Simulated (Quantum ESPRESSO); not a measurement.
**CaO (Lime): zone-centre phonons**

Which modes does CaO (Lime) have at the zone centre?

Main program and level: Quantum ESPRESSO 7.5; DFT LDA, scalar-relativistic, plane waves, PseudoDojo norm-conserving pseudopotentials.

### 1. Starting point

The structure is cubic, space group Fm-3m (No. 225). The conventional cell has a = 4.813 Å, b = 4.813 Å, c = 4.813 Å, α = 90.00°, β = 90.00°, γ = 90.00°. Nearest to Ca lie 6 O at 2.41 Å. Nearest to O lie 6 Ca at 2.41 Å. Farther neighbours and most contacts between anions are not listed.

### 2. A probe with smearing

Before anything dear is run, a loose run with smearing shows whether this is a metal and how far the cell is from rest.

Contents of probe.in:

```
&CONTROL
  calculation = 'scf'
  prefix      = 'x'
  outdir      = './tmp'
  pseudo_dir  = './pseudo'
  tprnfor     = .true.
  tstress     = .true.
  verbosity   = 'high'
/
&SYSTEM
  ibrav       = 2
  celldm(1)   = 9.09525184
  nat         = 2
  ntyp        = 2
  ecutwfc     = 92.0
  occupations = 'smearing'
  smearing    = 'gaussian'
  degauss     = 0.01
/
&ELECTRONS
  conv_thr         = 1.0d-07
  mixing_beta      = 0.7
  electron_maxstep = 100
/
ATOMIC_SPECIES
 Ca     40.0780  Ca.upf
 O      15.9990  O.upf
ATOMIC_POSITIONS crystal
 Ca     0.000000000   0.000000000   0.000000000
 O      0.500000000   0.500000000   0.500000000
K_POINTS automatic
 6 6 6 0 0 0
```

Launch:

```sh
$ OMP_NUM_THREADS=1 mpirun -n 4 pw.x -nk 4 -in probe.in > probe.out
```

The program printed:

```text
[banners, grids, parts of the stress and lines that vanish by symmetry left out]
Program PWSCF v.7.5
     bravais-lattice index     =            2
     lattice parameter (alat)  =       9.0953  a.u.
[...]
kinetic-energy cutoff     =      92.0000  Ry
     charge density cutoff     =     368.0000  Ry
     scf convergence threshold =      1.0E-07
[...]
Exchange-correlation= SLA  PW   NOGX NOGC
                           (   1   4   0   0   0   0   0)
[...]
48 Sym. Ops., with inversion, found
[...]
(     0          1          0      )
                  (     0          0          1      )
[...]
(  0.0000000  1.0000000  0.0000000 )
                  (  0.0000000  0.0000000  1.0000000 )
[...]
(     1          0         -1      )
                  (     0          0         -1      )
[...]
(  0.0000000 -1.0000000  0.0000000 )
[...]
(     0          1         -1      )
                  (     0          1          0      )
[...]
( -1.0000000  0.0000000  0.0000000 )
                  (  0.0000000  1.0000000  0.0000000 )
[...]
number of k points=    16  Gaussian smearing, width (Ry)=  0.0100
[...]
End of self-consistent calculation
[...]
the Fermi energy is     9.0721 ev
!    total energy              =    -110.66385572 Ry
[...]
convergence has been achieved in   8 iterations
[...]
atom    1 type  1   force =    -0.00000000   -0.00000000   -0.00000000
     atom    2 type  2   force =     0.00000000    0.00000000    0.00000000
[...]
Total force =     0.000000     Total SCF correction =     0.000000
[...]
total   stress  (Ry/bohr**3)                   (kbar)     P=      -75.98
[...]
XML data file, charge density, pseudopotentials, collected wavefunctions

   JOB DONE.
```

It took 2.5 s on 4 MPI ranks of Arm Neoverse V2, shared host; 9.5 s of CPU time.

This step gave:

```yaml
volume_per_atom: 13.94 Å³
pressure: -7.598 GPa
gap_on_the_k_mesh: 3.494 eV
```

A gap of 3.5 eV opens on this mesh, so the crystal is taken as an insulator; the start stands at -7.6 GPa.

### 3. Relaxation

The relaxation runs at a cutoff a fifth above that of the response, since stress converges more slowly with the basis than frequencies do. Forces and stress are brought to rest with tight thresholds.

Contents of relax.in:

```
&CONTROL
  calculation   = 'vc-relax'
  prefix        = 'x'
  outdir        = './tmp'
  pseudo_dir    = './pseudo'
  tprnfor       = .true.
  tstress       = .true.
  forc_conv_thr = 2.0d-05
  etot_conv_thr = 1.0d-07
  nstep         = 40
/
&SYSTEM
  ibrav       = 2
  celldm(1)   = 9.09525184
  nat         = 2
  ntyp        = 2
  ecutwfc     = 110
  occupations = 'fixed'
  nbnd        = 10
/
&ELECTRONS
  conv_thr         = 1.0d-11
  mixing_beta      = 0.7
  electron_maxstep = 100
/
&IONS
/
&CELL
  press_conv_thr = 0.2
/
ATOMIC_SPECIES
 Ca     40.0780  Ca.upf
 O      15.9990  O.upf
ATOMIC_POSITIONS crystal
 Ca     0.000000000   0.000000000   0.000000000
 O      0.500000000   0.500000000   0.500000000
K_POINTS automatic
 8 8 8 0 0 0
```

Launch:

```sh
$ OMP_NUM_THREADS=1 mpirun -n 4 pw.x -nk 4 -in relax.in > relax.out
```

The program printed:

```text
[banners, grids, parts of the stress and lines that vanish by symmetry left out]
[banner, memory and clock lines left out]
Program PWSCF v.7.5

[...]
kinetic-energy cutoff     =     110.0000  Ry
     charge density cutoff     =     440.0000  Ry
     scf convergence threshold =      1.0E-11
[...]
energy convergence thresh.=      1.0E-07
     force convergence thresh. =      2.0E-05
     press convergence thresh. =      2.0E-01
     Exchange-correlation= SLA  PW   NOGX NOGC
                           (   1   4   0   0   0   0   0)
[...]
48 Sym. Ops., with inversion, found
[...]
number of k points=    29
[...]
End of self-consistent calculation
[...]
highest occupied, lowest unoccupied level (ev):     7.3371   10.8304
!    total energy              =    -110.66387400 Ry
[...]
convergence has been achieved in  13 iterations
[...]
atom    1 type  1   force =    -0.00000000   -0.00000000    0.00000000
     atom    2 type  2   force =     0.00000000    0.00000000    0.00000000
     Total force =     0.000000     Total SCF correction =     0.000000
[...]
total   stress  (Ry/bohr**3)                   (kbar)     P=      -76.20
[...]
number of bfgs steps    =   0
[...]
CELL_PARAMETERS (alat=  9.09525184)
[...]
ATOMIC_POSITIONS (crystal)
Ca               0.0000000000       -0.0000000000       -0.0000000000
O                0.5000000000        0.5000000000        0.5000000000
[...]
New effective cutoffs (rho, wfc):  450.65  112.87
[...]
End of self-consistent calculation
[...]
highest occupied, lowest unoccupied level (ev):     7.7794   11.2535
!    total energy              =    -110.66665518 Ry
[...]
convergence has been achieved in   8 iterations
[...]
atom    1 type  1   force =     0.00000000    0.00000000    0.00000000
     atom    2 type  2   force =     0.00000000    0.00000000   -0.00000000
     Total force =     0.000000     Total SCF correction =     0.000000
[...]
total   stress  (Ry/bohr**3)                   (kbar)     P=      -35.73
[...]
number of bfgs steps    =   1
[...]
CELL_PARAMETERS (alat=  9.09525184)
[...]
ATOMIC_POSITIONS (crystal)
Ca               0.0000000000        0.0000000000       -0.0000000000
O                0.5000000000        0.5000000000        0.5000000000
[...]
New effective cutoffs (rho, wfc):  460.76  115.40
[...]
End of self-consistent calculation
[...]
highest occupied, lowest unoccupied level (ev):     8.1711   11.6227
!    total energy              =    -110.66730089 Ry
[...]
convergence has been achieved in  17 iterations
[...]
atom    1 type  1   force =    -0.00000000   -0.00000000   -0.00000000
     atom    2 type  2   force =    -0.00000000    0.00000000   -0.00000000
     Total force =     0.000000     Total SCF correction =     0.000000
[...]
total   stress  (Ry/bohr**3)                   (kbar)     P=        4.88
[...]
number of bfgs steps    =   2
[...]
CELL_PARAMETERS (alat=  9.09525184)
[...]
ATOMIC_POSITIONS (crystal)
[...]
New effective cutoffs (rho, wfc):  459.55  115.10
[...]
End of self-consistent calculation
[...]
highest occupied, lowest unoccupied level (ev):     8.1239   11.5785
!    total energy              =    -110.66731174 Ry
[...]
convergence has been achieved in  10 iterations
[...]
atom    1 type  1   force =    -0.00000000   -0.00000000    0.00000000
     atom    2 type  2   force =    -0.00000000   -0.00000000    0.00000000
     Total force =     0.000000     Total SCF correction =     0.000000
[...]
total   stress  (Ry/bohr**3)                   (kbar)     P=       -0.25
[...]
number of bfgs steps    =   3
[...]
CELL_PARAMETERS (alat=  9.09525184)
[...]
ATOMIC_POSITIONS (crystal)
[...]
New effective cutoffs (rho, wfc):  459.61  115.11
[...]
End of self-consistent calculation
[...]
highest occupied, lowest unoccupied level (ev):     8.1262   11.5806
!    total energy              =    -110.66731177 Ry
[...]
convergence has been achieved in   5 iterations
[...]
atom    1 type  1   force =     0.00000000    0.00000000   -0.00000000
     atom    2 type  2   force =     0.00000000    0.00000000    0.00000000
     Total force =     0.000000     Total SCF correction =     0.000000
[...]
total   stress  (Ry/bohr**3)                   (kbar)     P=       -0.00
[...]
bfgs converged in   5 scf cycles and   4 bfgs steps
[...]
End of BFGS Geometry Optimization
     Final enthalpy           =    -110.6673117697 Ry
     File ./tmp/x.bfgs deleted, as requested
[...]
CELL_PARAMETERS (alat=  9.09525184)
[...]
ATOMIC_POSITIONS (crystal)
Ca               0.0000000000        0.0000000000       -0.0000000000
O                0.5000000000        0.5000000000        0.5000000000
[...]
Final scf calculation at the relaxed structure.
[...]
kinetic-energy cutoff     =     110.0000  Ry
     charge density cutoff     =     440.0000  Ry
     scf convergence threshold =      1.0E-13
[...]
press convergence thresh. =      2.0E-01
     Exchange-correlation= SLA  PW   NOGX NOGC
                           (   1   4   0   0   0   0   0)
[...]
48 Sym. Ops., with inversion, found
[...]
number of k points=    29
[...]
c_bands:  1 eigenvalues not converged
     c_bands:  1 eigenvalues not converged
     c_bands:  1 eigenvalues not converged
[...]
End of self-consistent calculation
[...]
highest occupied, lowest unoccupied level (ev):     8.1262   11.5806
!    total energy              =    -110.66731038 Ry
[...]
convergence has been achieved in  13 iterations
[...]
atom    1 type  1   force =    -0.00000000   -0.00000000   -0.00000000
     atom    2 type  2   force =    -0.00000000   -0.00000000    0.00000000
     Total force =     0.000000     Total SCF correction =     0.000000
[...]
total   stress  (Ry/bohr**3)                   (kbar)     P=        0.00
[...]
XML data file, charge density, pseudopotentials, collected wavefunctions
```

Run time: 35 s. Hardware: 4 MPI ranks; 2.3 min of CPU time.

Step by step:

```csv
step,energy less that of the first step (eV),largest force (eV/Å),pressure (GPa),volume (Å³)
1,0.0000,0.0000,-7.62,27.87
2,-0.0378,0.0000,-3.57,26.80
3,-0.0466,0.0000,0.49,25.93
4,-0.0468,0.0000,-0.03,26.03
5,-0.0468,0.0000,0.00,26.02
6,-0.0468,0.0000,0.00,26.02
```

```csv
"conventional cell, symmetrised",before,after,change
a (Å),4.813,4.704,-2.3 %
b (Å),4.813,4.704,-2.3 %
c (Å),4.813,4.704,-2.3 %
volume (Å³/atom),13.94,13.01,-6.6 %
```

Final coordinates:

```
CELL_PARAMETERS angstrom
-2.35206 0.00000 2.35206
0.00000 2.35206 2.35206
-2.35206 2.35206 0.00000
ATOMIC_POSITIONS crystal
Ca 0.00000 0.00000 0.00000
O 0.50000 0.50000 0.50000
```

The last row of the table of steps is pw.x's closing run on a basis chosen anew for the final cell, so its energy can jump.

Read from the output:

```yaml
volume_per_atom: 13.01 Å³
pressure: 0 GPa
gap_on_the_k_mesh: 3.454 eV
```

The volume changes by -6.6 % from the cell with which this run began.

### 4. Ground state

The response is built on this ground state, so it is converged far tighter than an energy would need. With a gap, occupations are fixed, which also allows the response to an electric field.

Contents of scf.in:

```
&CONTROL
  calculation = 'scf'
  prefix      = 'x'
  outdir      = './tmp'
  pseudo_dir  = './pseudo'
  tprnfor     = .true.
  tstress     = .true.
/
&SYSTEM
  ibrav       = 2
  celldm(1)   = 8.8895108
  nat         = 2
  ntyp        = 2
  ecutwfc     = 92.0
  occupations = 'fixed'
  nbnd        = 10
/
&ELECTRONS
  conv_thr         = 1.0d-12
  mixing_beta      = 0.7
  electron_maxstep = 100
/
ATOMIC_SPECIES
 Ca     40.0780  Ca.upf
 O      15.9990  O.upf
ATOMIC_POSITIONS crystal
 Ca     0.000000000   0.000000000   0.000000000
 O      0.500000000   0.500000000   0.500000000
K_POINTS automatic
 8 8 8 0 0 0
```

Launch:

```sh
$ OMP_NUM_THREADS=1 mpirun -n 4 pw.x -nk 4 -in scf.in > scf.out
```

The program printed:

```text
[banners, grids, parts of the stress and lines that vanish by symmetry left out]
[banner, memory and clock lines left out]
Program PWSCF v.7.5

[...]
kinetic-energy cutoff     =      92.0000  Ry
     charge density cutoff     =     368.0000  Ry
     scf convergence threshold =      1.0E-12
[...]
Exchange-correlation= SLA  PW   NOGX NOGC
                           (   1   4   0   0   0   0   0)
[...]
48 Sym. Ops., with inversion, found
[...]
number of k points=    29
[...]
End of self-consistent calculation
[...]
highest occupied, lowest unoccupied level (ev):     8.1262   11.5807
!    total energy              =    -110.66730265 Ry
[...]
convergence has been achieved in  16 iterations
[...]
atom    1 type  1   force =     0.00000000   -0.00000000    0.00000000
     atom    2 type  2   force =     0.00000000    0.00000000   -0.00000000
     Total force =     0.000000     Total SCF correction =     0.000000
[...]
total   stress  (Ry/bohr**3)                   (kbar)     P=       -0.01
[...]
XML data file, charge density, pseudopotentials, collected wavefunctions
```

Wall time 5.7 s (4 MPI ranks); 23 s of CPU time.

This step gave:

| Item | Value |
| --- | --- |
| pressure | -0.001 GPa |

The cell stands at -0.001 GPa, close enough for phonons.

(Part 1 of 2 ends here.)

[Host names and launcher messages were left out of these logs when they were recorded.]

[Logs are printed without paths, hosts, clocks, repeated set-up lines and the standing remarks that a program may print on its own settings, such as how far it seeks lower states.]

[Hosts, paths, dates, database ids (printed as entryN), source tags and the programs' standing remarks are cut or masked in the printed files.]
